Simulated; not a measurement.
# Charge state +1 of As_Cs in CsLuS2 (R-3m), part 2 of 2

How does the lattice of CsLuS2 (R-3m) respond to As_Cs at charge +1, and which states lie at the filling edge? The model is a cell of 24 host atoms with 1 Cs taken out and 1 As put in.

Plane-wave PAW DFT, PBEsol; relaxation and single points of a defect supercell at fixed charge in a uniform background.

So far. Step 2 (Geometry, PBEsol): Among the atoms that came to bonding distance: S8–As21 2.24 Å (from 3.40); S20–As21 2.26 Å (from 3.40).

## 3. Single point on the relaxed structure

Level of this step: plane-wave PAW DFT, PBEsol; single point of a charged defect supercell on the structure relaxed with PBEsol.

Defect states can disperse in a cell of this size, so the energy is taken again at a 2×2×2 shifted mesh, on the relaxed structure. This run also reports how far each state near the gap is spread, and the spin density at the nuclei.

The sampling is now a 2×2×2 shifted mesh.

Contents of qp1_M1.point/input.yaml:

```yaml
crystal:
  checkpoint: "../qp1_M1.relax.run"
  host: checkpoint
total_charge: 1
basis:
  ecutwfc: 420
  xc_grid: 2
hamiltonian:
  xc: pbesol
kpoints:
  mp_grid: { grid: [2, 2, 2], shift: [0.5, 0.5, 0.5] }
magnetization:
  spin_polarized: true
  initial_magnetization: 1
  spin_locking: { lock_magnetization: hard }
scf:
  occupations: { method: fermi_dirac, width: 0.01 }
  max_iter: 100
output:
  forces: true
  eigenvalues: true
  charged_corrections:
    epsilon: [5.65, 5.65, 4.94]
    static_epsilon: [14.45, 14.45, 10.27]
    defect_position: [0.5, 0.666667, 0.0]
  eigenstates: { localisation: true }
  populations: true
  efg: {}
checkpoint:
  read: "../qp1_M1.relax.run"
  write: "../qp1_M1.point.run"
  compress: false
  write_wavefunctions: false
  write_every: 100000
```

Launch:

```bash
dft run input.yaml --threads 2 --pin off --max-ram 3768MiB --backend cpu --events-out ev --progress --plain --runs-dir out
```

Numbers of over 12 decimals in the logs are rounded to 6 here.

The program printed:

```text
[...]
crystal.checkpoint: the structure is that of <dir>, a `relax` run, at its step 13: its result, under pbesol at a charge of 1 e; 24 atoms read, 0 with a starting moment; crystal.structure_sha256 for this input is
Lu: projections on atomic orbitals take those of the free atom [Kr 4d10] 4f14 5s2 5p6 5d1 6s2, of charge +0.00 (hamiltonian.pseudopotentials.projection_atoms); the dataset's partial waves leave at most 5.1e-5 of an orbital's norm unspanned inside its sphere
Cs, Lu: output.efg is read without spin–orbit coupling, which moves field gradients at and beside such atoms by some per cent and up to a factor of two; PAW files take it under magnetization.noncollinear and magnetization.spin_orbit
[...]
Crystal: 24 atoms, lattice volume = 641.465 Å³
Basis set: ecut = 420 eV, 12569 PW (Γ), exchange–correlation on 108×160×120 points (8 copies of the dense FFT grid, shifted against one another)
Bands: 170, of which v1, the nominal top of the filled ones, is band 141 counted from 1 (140 counted from 0)
Symmetry: 1 space group operations
[...]
k-points: 4 of 8 (time reversal used)
[...]
Stability of the state it starts from, as read at its close in the collinear treatment: not read negative (Ritz values of 1 − χ₀K, real part plus size of imaginary part, from 1.1 to 1.2, by its mixing steps under no symmetry); [...]
Starting moments: Σ|m| = 1 μB on 24 of 24 sites; this step starts from the density that it was given
[...]
iter 1 solved again at ethr=2.32e-5 eV; its pass at ethr=3.10e-3 eV (dr2=6.52e-2 eV) is discarded
[...]
SCF iter  10: F=-131078.880146 eV  HF=-131078.880146 eV  |F-HF|=2.57e-8  |Δ(HF+E_count)|=   1.27e-7  Δρ=8.97e-7 (↑8.85e-7 ↓8.97e-7)  dr2=5.40e-8  dr2_m=4.22e-11  M=1.000 μB ∫|m|=1.071 μB  ethr=3.56e-11  ⟨swp⟩=8.1  Hψ=9360  notcnv=0
SCF 1 converged in 10 iterations: F = -131078.880146 eV  dr2 = 5.40e-8
[...]
SCF converged after 10 iterations
[...]
Magnetization: 1.0000 μB (141.0000 up, 140.0000 down)
Absolute magnetization: 1.0683 μB (∫|ρ↑−ρ↓|, with the PAW one-centre terms)
[...]
Per-site moments (μB) at R_I (Å): [(0.000304159, 1.373993), (0.00729246, 1.088557), (0.00310037, 1.076304), [... 21 left out ...]
Free energy (F): -131078.880146 eV
[...]
Internal energy: -131078.880146 eV  (E = F + TS)
E sigma→0 (E₀):  -131078.880146 eV
Fermi energy:    8.194749 (↑ 8.791009, ↓ 7.959593) eV
[...]
--- Forces (eV/Å), atoms counted from 1 ---
  atom   1  Cs     0.02158074    -0.00328064     0.04223148
  atom   2  Lu    -0.10370749     0.02664799    -0.02707945
  [... 5 atoms left out ...]
  atom   8  S      0.13166691    -0.24767778    -0.15620550
  atom   9  Cs    -0.03794903     0.05760157     0.04346670
  [... 1 atom left out ...]
  atom  11  S     -0.18439594    -0.08849619    -0.20679247
  atom  12  S     -0.00808192    -0.10019190     0.09183000
  atom  13  Cs    -0.03118182     0.01204362     0.01860900
  [... 5 atoms left out ...]
  atom  19  S      0.13194915     0.18943874    -0.16525085
  atom  20  S      0.11659974     0.16160809     0.03986341
  atom  21  As    -0.14985616     0.04105424     0.02553575
  [... 1 atom left out ...]
  atom  23  S      0.09311874     0.07685569     0.09360129
  [... 1 atom left out ...]
  max |Σ_I F_I| component: 3.31e-5 eV/Å
--- PAW observables at the nuclei: V_zz in 10²¹ V/m², potentials from the cell's mean, atoms counted from 1 ---
  atom   1  Cs V_zz =   -15.646943   η = 0.2860   by run symmetry: allowed
            electrostatic potential = -9376.482981 V   contact ρ = 1897987.326989 e/Å³   contact ρ_s (e/Å³): all electrons -0.007735, valence -0.008612
  [... 12 lines on atoms farther from the defect left out ...]
  atom   8  S  V_zz =   +14.550490   η = 0.1360   by run symmetry: allowed
[...]
atom   9  Cs V_zz =   -14.677914   η = 0.4232   by run symmetry: allowed
[...]
atom  11  S  V_zz =    -1.870791   η = 0.6012   by run symmetry: allowed
[...]
atom  12  S  V_zz =    +1.964625   η = 0.6088   by run symmetry: allowed
[...]
atom  13  Cs V_zz =   -16.039359   η = 0.3092   by run symmetry: allowed
[...]
atom  19  S  V_zz =    +0.362651   η = 0.8848   by run symmetry: allowed
[...]
atom  20  S  V_zz =   +14.611049   η = 0.1431   by run symmetry: allowed
[...]
atom  21  As V_zz =   -17.892549   η = 0.6666   by run symmetry: allowed
[...]
atom  23  S  V_zz =    -0.755816   η = 0.6858   by run symmetry: allowed
[...]
F Makov-Payne    = n/a  (the rows are of the electrons' constant alone; dft place-levels tells what screens the charge)
[...]
--- Band table (eV; the first three rows and the last of 8) ---
[...]
[... further k-points left out ...]
--- Löwdin populations: 24 sites ---
  site symbol       q [e]    m [muB]
     0     Cs      8.1860     0.0005
     1     Lu     24.4364     0.0139
  [... 5 atoms left out ...]
     7      S      6.2981     0.0560
     8     Cs      8.1933     0.0007
  [... 1 atom left out ...]
    10      S      6.4732     0.0026
    11      S      6.4807     0.0597
    12     Cs      8.1902     0.0006
  [... 5 atoms left out ...]
    18      S      6.4248     0.0123
    19      S      6.2971     0.0495
    20     As     14.7501     0.6906
  [... 1 atom left out ...]
    22      S      6.5267     0.0034
  [... 1 atom left out ...]
  spilling = 0.003615 (of n_electrons = 281.000000)
```

Wall time 2.2 min (2 threads of Arm Neoverse V2, shared host); peak memory 1.8 GiB.

Under PBEsol at a 2×2×2 shifted mesh the largest force component on this structure is 0.25 eV/Å, so it isn't at rest in these settings.

States next to the filling edge at the first k-point, on the run's own zero (eigenstates.tsv). The participation number counts the atoms that a state is spread over, of 24; bands count from 0.

```tsv
spin	band	energy (eV)	occupation	participation	largest share on	share
down	134	6.743	1.00	12.7	S23	0.17
down	135	6.904	1.00	12.2	S24	0.13
down	136	6.986	1.00	10.2	S15	0.17
down	137	7.067	1.00	13.1	S16	0.13
down	138	7.312	1.00	14.5	S16	0.11
down	139	7.400	1.00	10.2	S11	0.16
down	140	8.529	0.00	3.1	As21	0.55
down	141	9.932	0.00	7.4	As21	0.28
down	142	10.113	0.00	14.5	As21	0.17
down	143	10.341	0.00	16.2	As21	0.13
down	144	10.510	0.00	16.3	Lu18	0.12
up	135	6.881	1.00	12.2	S24	0.13
up	136	6.976	1.00	10.1	S15	0.17
up	137	7.045	1.00	13.3	S3	0.13
up	138	7.287	1.00	14.4	S16	0.12
up	139	7.384	1.00	10.1	S11	0.16
up	140	7.842	1.00	3.9	As21	0.47
up	141	9.805	0.00	6.3	As21	0.31
up	142	10.042	0.00	11.2	As21	0.22
up	143	10.287	0.00	18.3	As21	0.11
up	144	10.479	0.00	16.4	Lu18	0.12
up	145	10.586	0.00	19.8	Lu6	0.09
```

Under PBEsol at the first k-point of a 2×2×2 shifted mesh, the highest filled state is spin up, spread over 4 of 24 atoms, and the lowest empty one, 0.69 eV above it, is spin down, spread over 3 of 24 atoms.

Löwdin populations of the atoms near the centre, and their excess over far atoms of the same element, which can also hold differences between inequivalent host sites (the log counts sites from 0):

```tsv
atom	distance from the centre (Å)	electrons	excess
As21	1.21	14.750	-
S8	3.08	6.298	-0.228
S20	3.17	6.297	-0.229
S19	3.40	6.425	-0.101
S12	3.43	6.481	-0.045
S23	3.44	6.527	0.001
S11	3.61	6.473	-0.053
Cs1	3.77	8.186	-
```

The largest moments in the atoms' spheres: As21 0.24, S12 0.05, S8 0.03, S20 0.03, Cs5 0.01, S19 0.01 μB.

Isotropic hyperfine couplings from the contact spin densities (Fermi contact term with core polarisation, no dipolar part), the largest:

```tsv
atom	isotope	distance from the centre (Å)	contact spin density (e/Å³)	A (MHz)
As21	75As	1.21	-0.524	-59.7
Lu22	175Lu	4.63	0.611	46.2
Lu10	175Lu	4.60	0.605	45.7
Lu2	175Lu	6.02	0.528	40.0
Cs5	133Cs	3.94	0.361	31.6
S12	33S	3.43	0.447	22.8
Cs17	133Cs	3.94	0.212	18.5
Lu18	175Lu	4.47	0.0716	5.4
Lu14	175Lu	6.07	0.0478	3.6
Lu6	175Lu	4.55	0.0424	3.2
```

## 4. Summary of results

```
charge                                                                 : +1
total moment                                                           : 1.00 μB, locked in the input
energy gained in the first finished relaxation of this state as set up : 2.50 eV, from the randomly displaced start
largest displacement from the ideal sites                              : 1.20 Å
neighbours of As21                                                     : S 2.24, S 2.26, S 3.28, Lu 3.45, Cs 3.58, Cs 3.62 Å
move of As21 off its site                                              : 1.20 Å
highest filled state at the first k-point                              : spin up, spread over 4 of 24 atoms
lowest empty state at the first k-point                                : 0.69 eV above it, spin down, spread over 3 of 24 atoms
```

At charge +1 the cell relaxes by 2.50 eV from its start (a figure that depends in part on that start) in its first finished relaxation; after the last one (PBEsol) atoms stand up to 1.20 Å from the ideal sites; at the first k-point the highest filled state is spread over 4 of 24 atoms and the lowest empty one lies 0.69 eV above it. The energy fell by 2.503 eV from the randomly displaced start; against the sites as typed, As21 ends farthest off, by 1.20 Å, once the mean shift is taken out. As21 ends 1.21 Å from where it was put, so the defect's name tells the start alone. What this leaves open: the images are only 7.9 Å apart; PBEsol makes the gap too small and tends to spread out bound carriers; spin–orbit coupling, which can matter with heavy atoms, is left out; force components of up to 0.25 eV/Å remain in a run at the final settings.

[Logs are printed without paths, hosts, clocks, repeated set-up lines and the standing remarks that a program may print on its own settings, such as how far it seeks lower states.]

[Hosts, paths, dates, database ids (printed as entryN), source tags and the programs' standing remarks are cut or masked in the printed files.]

[A defect's name tells the site on which it was built; relaxed atoms can leave that site.]

[For some hosts the program warned that the k-mesh of the response run may be too coarse for force constants and the static dielectric constant; such warnings are not shown here.]
